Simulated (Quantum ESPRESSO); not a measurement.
# Be2C (Fm-3m): phonons against volume, part 2 of 10

Wanted: mode Grüneisen parameters of Be2C and a free-energy fit over volumes.

Measurements to reproduce:
- heat capacity C_P per formula unit 43.3 J/mol/K near room temperature (given in “High-Throughput Prediction of Finite-Temperature Properties using the Quasi-Harmonic Approximation”, 2016, arXiv:1603.06924)

Quantum ESPRESSO 7.5; DFT LDA, scalar-relativistic, plane waves, GBRV ultrasoft pseudopotentials.

So far. Step 2 (A first coarse run): The start is under -8.5 GPa at this level and looks like an insulator or semiconductor on this mesh.

The database entry behind the starting cell differs from later determinations by our own check (0.1 to 0.3 % short, probably kX units), so it need not match the best structure at ambient conditions.

## (3) Finding the static equilibrium

The vibrations must be taken about the equilibrium of this functional, not about the starting cell, so the structure is relaxed.

Input file relax.in:

```
&CONTROL
  calculation   = 'vc-relax'
  prefix        = 'x'
  outdir        = './tmp'
  pseudo_dir    = './pseudo'
  tprnfor       = .true.
  tstress       = .true.
  forc_conv_thr = 2.0d-05
  etot_conv_thr = 1.0d-07
  nstep         = 40
/
&SYSTEM
  ibrav       = 0
  nat         = 3
  ntyp        = 2
  ecutwfc     = 45.0
  ecutrho     = 270.0
  occupations = 'fixed'
  nbnd        = 8
/
&ELECTRONS
  conv_thr         = 1.0d-11
  mixing_beta      = 0.7
  electron_maxstep = 100
/
&IONS
/
&CELL
  press_conv_thr = 0.1
/
ATOMIC_SPECIES
 Be      9.0122  Be.upf
 C      12.0110  C.upf
CELL_PARAMETERS angstrom
     0.000000000    2.165000000    2.165000000
     2.165000000    0.000000000    2.165000000
     2.165000000    2.165000000    0.000000000
ATOMIC_POSITIONS crystal
 Be     0.250000000   0.250000000   0.250000000
 Be     0.750000000   0.750000000   0.750000000
 C      0.000000000   0.000000000   0.000000000
K_POINTS automatic
 12 12 12 0 0 0
```

On the command line:

```console
$ OMP_NUM_THREADS=1 mpirun -n 8 pw.x -nk 8 -in relax.in > relax.out
```

The program printed:

```text
[banner, memory and clock lines left out]
Program PWSCF v.7.5

     Message from routine setup:
     using ibrav=0 with symmetry is DISCOURAGED, use correct ibrav instead

     G-vector sticks info

     bravais-lattice index     =            0
     lattice parameter (alat)  =       5.7859  a.u.
     unit-cell volume          =     136.9621 (a.u.)^3
     number of atoms/cell      =            3
     number of atomic types    =            2
     number of electrons       =        12.00
     number of Kohn-Sham states=            8
     kinetic-energy cutoff     =      45.0000  Ry
     charge density cutoff     =     270.0000  Ry
     scf convergence threshold =      1.0E-11
     mixing beta               =       0.7000
     number of iterations used =            8  plain     mixing
     energy convergence thresh.=      1.0E-07
     force convergence thresh. =      2.0E-05
     press convergence thresh. =      1.0E-01
     Exchange-correlation= SLA  PZ   NOGX NOGC
                           (   1   1   0   0   0   0   0)
     nstep                     =           40

     celldm(1)=   5.785911  celldm(2)=   0.000000  celldm(3)=   0.000000
     celldm(4)=   0.000000  celldm(5)=   0.000000  celldm(6)=   0.000000

     crystal axes: (cart. coord. in units of alat)
               a(1) = (   0.000000   0.707107   0.707107 )
               a(2) = (   0.707107   0.000000   0.707107 )
               a(3) = (   0.707107   0.707107   0.000000 )

     reciprocal axes: (cart. coord. in units 2 pi/alat)
               b(1) = ( -0.707107  0.707107  0.707107 )
               b(2) = (  0.707107 -0.707107  0.707107 )
               b(3) = (  0.707107  0.707107 -0.707107 )

     PseudoPot. # 1 for Be read from file:
     ./pseudo/Be.upf
     Pseudo is Ultrasoft, Zval =  4.0
     Using radial grid of  769 points,  6 beta functions with:
                l(1) =   0
                l(2) =   0
                l(3) =   0
                l(4) =   1
                l(5) =   1
                l(6) =   2
     Q(r) pseudized with 10 coefficients,  rinner =    1.000   1.000   1.000
                                                       1.000   1.000

     PseudoPot. # 2 for C  read from file:
     ./pseudo/C.upf
     Pseudo is Ultrasoft + core correction, Zval =  4.0
     Using radial grid of  721 points,  4 beta functions with:
                l(1) =   0
                l(2) =   0
                l(3) =   1
                l(4) =   1
     Q(r) pseudized with  8 coefficients,  rinner =    1.100   1.100   1.100

     atomic species   valence    mass     pseudopotential
     Be                4.00     9.01220     Be( 1.00)
     C                 4.00    12.01100     C ( 1.00)

     48 Sym. Ops., with inversion, found

   Cartesian axes

     site n.     atom                  positions (alat units)
         1        Be     tau(   1) = (   0.3535534   0.3535534   0.3535534  )
         2        Be     tau(   2) = (   1.0606602   1.0606602   1.0606602  )
         3        C      tau(   3) = (   0.0000000   0.0000000   0.0000000  )

     number of k points=    72
                       cart. coord. in units 2pi/alat
        k(    1) = (   0.0000000   0.0000000   0.0000000), wk =   0.0011574
        k(    2) = (   0.0589256   0.0589256  -0.0589256), wk =   0.0092593
        k(    3) = (   0.1178511   0.1178511  -0.1178511), wk =   0.0092593
        k(    4) = (   0.1767767   0.1767767  -0.1767767), wk =   0.0092593
        k(    5) = (   0.2357023   0.2357023  -0.2357023), wk =   0.0092593
        k(    6) = (   0.2946278   0.2946278  -0.2946278), wk =   0.0092593
        k(    7) = (  -0.3535534  -0.3535534   0.3535534), wk =   0.0046296
        k(    8) = (   0.1178511   0.0000000  -0.0000000), wk =   0.0069444
        k(    9) = (   0.1767767   0.0589256  -0.0589256), wk =   0.0277778
        k(   10) = (   0.2357023   0.1178511  -0.1178511), wk =   0.0277778
        k(   11) = (   0.2946278   0.1767767  -0.1767767), wk =   0.0277778
        k(   12) = (   0.3535534   0.2357023  -0.2357023), wk =   0.0277778
        k(   13) = (  -0.2946278  -0.4124790   0.4124790), wk =   0.0277778
        k(   14) = (  -0.2357023  -0.3535534   0.3535534), wk =   0.0277778
        k(   15) = (  -0.1767767  -0.2946278   0.2946278), wk =   0.0277778
        k(   16) = (  -0.1178511  -0.2357023   0.2357023), wk =   0.0277778
[...]
Dense  grid:    10177 G-vectors     FFT dimensions: (  32,  32,  32)

     Smooth grid:     5601 G-vectors     FFT dimensions: (  25,  25,  25)

     Initial potential from superposition of free atoms

     starting charge      11.9997, renormalised to      12.0000
     Starting wfcs are   14 randomized atomic wfcs

     per-process dynamical memory:    17.5 Mb

     Self-consistent Calculation

     iteration #  1     ecut=    45.00 Ry     beta= 0.70
     Davidson diagonalization with overlap
     ethr =  1.00E-02,  avg # of iterations =  2.0

     total energy              =     -67.48108045 Ry
     estimated scf accuracy    <       0.27085527 Ry

     iteration #  2     ecut=    45.00 Ry     beta= 0.70
     Davidson diagonalization with overlap
     ethr =  2.26E-03,  avg # of iterations =  2.2

     total energy              =     -67.56523169 Ry
     estimated scf accuracy    <       0.10895369 Ry

     iteration #  3     ecut=    45.00 Ry     beta= 0.70
     Davidson diagonalization with overlap
     ethr =  9.08E-04,  avg # of iterations =  2.0

     total energy              =     -67.58080179 Ry
     estimated scf accuracy    <       0.00158913 Ry

     iteration #  4     ecut=    45.00 Ry     beta= 0.70
     Davidson diagonalization with overlap
     ethr =  1.32E-05,  avg # of iterations =  4.1

     total energy              =     -67.58140429 Ry
     estimated scf accuracy    <       0.00098506 Ry

     iteration #  5     ecut=    45.00 Ry     beta= 0.70
     Davidson diagonalization with overlap
     ethr =  8.21E-06,  avg # of iterations =  2.0

     total energy              =     -67.58149621 Ry
     estimated scf accuracy    <       0.00004223 Ry

     iteration #  6     ecut=    45.00 Ry     beta= 0.70
     Davidson diagonalization with overlap
     ethr =  3.52E-07,  avg # of iterations =  3.6

     total energy              =     -67.58151475 Ry
     estimated scf accuracy    <       0.00003778 Ry

     iteration #  7     ecut=    45.00 Ry     beta= 0.70
     Davidson diagonalization with overlap
     ethr =  3.15E-07,  avg # of iterations =  2.0

     total energy              =     -67.58152161 Ry
     estimated scf accuracy    <       0.00000004 Ry

     iteration #  8     ecut=    45.00 Ry     beta= 0.70
[...]
./pseudo/C.upf
     Pseudo is Ultrasoft + core correction, Zval =  4.0
     Using radial grid of  721 points,  4 beta functions with:
                l(1) =   0
                l(2) =   0
                l(3) =   1
                l(4) =   1
     Q(r) pseudized with  8 coefficients,  rinner =    1.100   1.100   1.100

     atomic species   valence    mass     pseudopotential
     Be                4.00     9.01220     Be( 1.00)
     C                 4.00    12.01100     C ( 1.00)

     48 Sym. Ops., with inversion, found

   Cartesian axes

     site n.     atom                  positions (alat units)
         1        Be     tau(   1) = (   0.3486120   0.3486120   0.3486120  )
         2        Be     tau(   2) = (   1.0458360   1.0458360   1.0458360  )
         3        C      tau(   3) = (   0.0000000   0.0000000   0.0000000  )

     number of k points=    72
                       cart. coord. in units 2pi/alat
[...]
k(   65) = (  -0.2390432  -0.4780864   0.7171297), wk =   0.0277778
        k(   66) = (  -0.1792824  -0.4183256   0.6573689), wk =   0.0555556
        k(   67) = (  -0.1195216  -0.3585648   0.5976081), wk =   0.0277778
        k(   68) = (  -0.1195216  -0.4780864   0.7171297), wk =   0.0277778
        k(   69) = (  -0.0597608  -0.4183256   0.6573689), wk =   0.0555556
        k(   70) = (  -0.0000000  -0.3585648   0.5976081), wk =   0.0277778
        k(   71) = (  -0.7171297   0.2390432   0.0000000), wk =   0.0138889
        k(   72) = (  -0.7171297   0.3585648   0.0000000), wk =   0.0069444

     Dense  grid:     9841 G-vectors     FFT dimensions: (  30,  30,  30)

     Smooth grid:     5329 G-vectors     FFT dimensions: (  25,  25,  25)

     Initial potential from superposition of free atoms

     starting charge      11.9997, renormalised to      12.0000
     Starting wfcs are   14 randomized atomic wfcs

     per-process dynamical memory:    19.0 Mb

     Self-consistent Calculation

[...]
total energy              =     -67.58314273 Ry
[...]
iteration #  7     ecut=    45.00 Ry     beta= 0.70
     Davidson diagonalization with overlap
     ethr =  3.71E-08,  avg # of iterations =  2.0

     total energy              =     -67.58314387 Ry
     estimated scf accuracy    <       0.00000012 Ry

     iteration #  8     ecut=    45.00 Ry     beta= 0.70
     Davidson diagonalization with overlap
     ethr =  1.01E-09,  avg # of iterations =  1.8

     total energy              =     -67.58314388 Ry
     estimated scf accuracy    <       0.00000001 Ry

     iteration #  9     ecut=    45.00 Ry     beta= 0.70
     Davidson diagonalization with overlap
     ethr =  8.84E-11,  avg # of iterations =  2.1

     total energy              =     -67.58314388 Ry
     estimated scf accuracy    <          1.3E-09 Ry

     iteration # 10     ecut=    45.00 Ry     beta= 0.70
     Davidson diagonalization with overlap
     ethr =  1.08E-11,  avg # of iterations =  2.1

     total energy              =     -67.58314388 Ry
     estimated scf accuracy    <          7.6E-11 Ry

     iteration # 11     ecut=    45.00 Ry     beta= 0.70
     Davidson diagonalization with overlap
     ethr =  6.31E-13,  avg # of iterations =  3.2

     total energy              =     -67.58314388 Ry
     estimated scf accuracy    <          8.4E-13 Ry

     iteration # 12     ecut=    45.00 Ry     beta= 0.70
     Davidson diagonalization with overlap
     ethr =  1.00E-13,  avg # of iterations =  1.6

     total energy              =     -67.58314388 Ry
     estimated scf accuracy    <          1.9E-12 Ry

     iteration # 13     ecut=    45.00 Ry     beta= 0.70
     Davidson diagonalization with overlap
     ethr =  1.00E-13,  avg # of iterations =  1.0

     total energy              =     -67.58314388 Ry
     estimated scf accuracy    <          1.9E-12 Ry

     iteration # 14     ecut=    45.00 Ry     beta= 0.70
     Davidson diagonalization with overlap
     ethr =  1.00E-13,  avg # of iterations =  1.0

     End of self-consistent calculation

          k = 0.0000 0.0000 0.0000 (   645 PWs)   bands (ev):

[...]
k = 0.1195-0.0000 0.0000 (   669 PWs)   bands (ev):

[...]
k = 0.2390-0.0000 0.0000 (   665 PWs)   bands (ev):

[...]
k = 0.4183 0.0598-0.0598 (   666 PWs)   bands (ev):

[...]
k = 0.4781 0.1195-0.1195 (   671 PWs)   bands (ev):

[...]
k = 0.0000-0.3586 0.3586 (   670 PWs)   bands (ev):

[...]
k = 0.4781-0.0000 0.0000 (   680 PWs)   bands (ev):

[...]
k = 0.5378 0.0598-0.0598 (   670 PWs)   bands (ev):

[...]
k = 0.5976 0.0000-0.0000 (   676 PWs)   bands (ev):

[...]
k = 0.2390 0.1195 0.0000 (   675 PWs)   bands (ev):

[...]
k = 0.2988 0.1793-0.0598 (   658 PWs)   bands (ev):

[...]
k = 0.3586 0.2390-0.1195 (   663 PWs)   bands (ev):

[...]
k = 0.3586 0.1195 0.0000 (   664 PWs)   bands (ev):

[...]
k = 0.4183 0.1793-0.0598 (   668 PWs)   bands (ev):

[...]
k = 0.4781 0.1195-0.0000 (   663 PWs)   bands (ev):

[...]
k =-0.0598-0.5378 0.6574 (   676 PWs)   bands (ev):

[...]
k =-0.0000-0.4781 0.5976 (   674 PWs)   bands (ev):

[...]
k =-0.7171 0.1195 0.0000 (   666 PWs)   bands (ev):

[...]
k =-0.2390-0.4781 0.7171 (   670 PWs)   bands (ev):

   -87.3766 -87.3607  -2.0936   3.8775   5.4497   6.8698  15.4084  17.6213

          k =-0.1793-0.4183 0.6574 (   671 PWs)   bands (ev):

   -87.3727 -87.3645  -1.4380   3.0400   5.1775   6.2183  15.7122  17.8862

          k =-0.1195-0.3586 0.5976 (   672 PWs)   bands (ev):

   -87.3686 -87.3686  -1.1132   2.6050   5.2146   5.8987  15.8064  17.7867

          k =-0.1195-0.4781 0.7171 (   676 PWs)   bands (ev):

   -87.3736 -87.3635  -1.2538   3.5873   4.9850   5.2400  14.6886  18.0737

          k =-0.0598-0.4183 0.6574 (   679 PWs)   bands (ev):

   -87.3706 -87.3665  -0.8959   3.3256   4.4872   5.0911  15.4617  18.9408

          k =-0.0000-0.3586 0.5976 (   676 PWs)   bands (ev):

   -87.3696 -87.3675  -0.9808   3.1584   4.4612   5.5201  15.9189  18.3982

          k =-0.7171 0.2390 0.0000 (   674 PWs)   bands (ev):

   -87.3725 -87.3646  -0.8682   3.8890   4.1669   4.8261  14.4494  18.2380

          k =-0.7171 0.3586 0.0000 (   684 PWs)   bands (ev):

   -87.3686 -87.3686  -0.7636   3.8154   4.3258   4.3258  16.1302  18.7817

     highest occupied, lowest unoccupied level (ev):    10.3364   11.5408

!    total energy              =     -67.58314388 Ry
     estimated scf accuracy    <          1.1E-14 Ry

     The total energy is the sum of the following terms:
     one-electron contribution =     -26.34144829 Ry
     hartree contribution      =      10.23377993 Ry
     xc contribution           =     -13.51526710 Ry
     ewald contribution        =     -37.96020842 Ry

     convergence has been achieved in  14 iterations

     Forces acting on atoms (cartesian axes, Ry/au):

     atom    1 type  1   force =     0.00000000    0.00000000    0.00000000
     atom    2 type  1   force =     0.00000000    0.00000000   -0.00000000
     atom    3 type  2   force =    -0.00000000   -0.00000000    0.00000000

     Total force =     0.000000     Total SCF correction =     0.000000

     Computing stress (Cartesian axis) and pressure

          total   stress  (Ry/bohr**3)                   (kbar)     P=       -0.56
  -0.00000380   0.00000000   0.00000000           -0.56        0.00        0.00
   0.00000000  -0.00000380   0.00000000            0.00       -0.56        0.00
   0.00000000   0.00000000  -0.00000380            0.00        0.00       -0.56

     XML data file, charge density, pseudopotentials, collected wavefunctions
```

Run time: 5 s. Hardware: 8 MPI ranks of Arm Neoverse V2, shared host; 39 s of CPU time.

The steps of the relaxation:

```
step  energy less that of the first step (eV)  largest force (eV/Å)  volume (Å³)
   1                                   0.0000                0.0000        20.30
   2                                  -0.0230                0.0000        19.42
   3                                  -0.0230                0.0000        19.46
   4                                  -0.0230                0.0000        19.46
   5                                  -0.0221                0.0000        19.46
```

```
conventional cell, symmetrised  before  after  change
                         a (Å)   4.330  4.269  -1.4 %
                         b (Å)   4.330  4.269  -1.4 %
                         c (Å)   4.330  4.269  -1.4 %
              volume (Å³/atom)    6.77   6.49  -4.1 %
```

Final coordinates:

```cif
data_structure
_symmetry_space_group_name_H-M 'P 1'
_symmetry_Int_Tables_number 1
_cell_length_a 3.0190
_cell_length_b 3.0190
_cell_length_c 3.0190
_cell_angle_alpha 60.000
_cell_angle_beta 60.000
_cell_angle_gamma 60.000
_cell_volume 19.46
loop_
_atom_site_label
_atom_site_type_symbol
_atom_site_fract_x
_atom_site_fract_y
_atom_site_fract_z
_atom_site_occupancy
Be1 Be 0.25000 0.25000 0.25000 1
Be2 Be 0.75000 0.75000 0.75000 1
C3 C 0.00000 0.00000 0.00000 1
```

Numbers from this step:

```yaml
volume_per_atom: 6.486 Å³
pressure: -0.05600 GPa
gap_on_the_k_mesh: 1.204 eV
```

After the last step pw.x solved the final cell once more on a basis chosen for it, which moves the energy without moving the atoms.

(Continued in part 3 of 10.)

[Logs are printed without paths, hosts, clocks, repeated set-up lines and the standing remarks that a program may print on its own settings, such as how far it seeks lower states.]

[Hosts, paths, dates, database ids (printed as entryN), source tags and the programs' standing remarks are cut or masked in the printed files.]

[A step with changed settings may run another functional than the one named; its input shows which.]

[Of the runs on displaced cells, only some may be shown.]
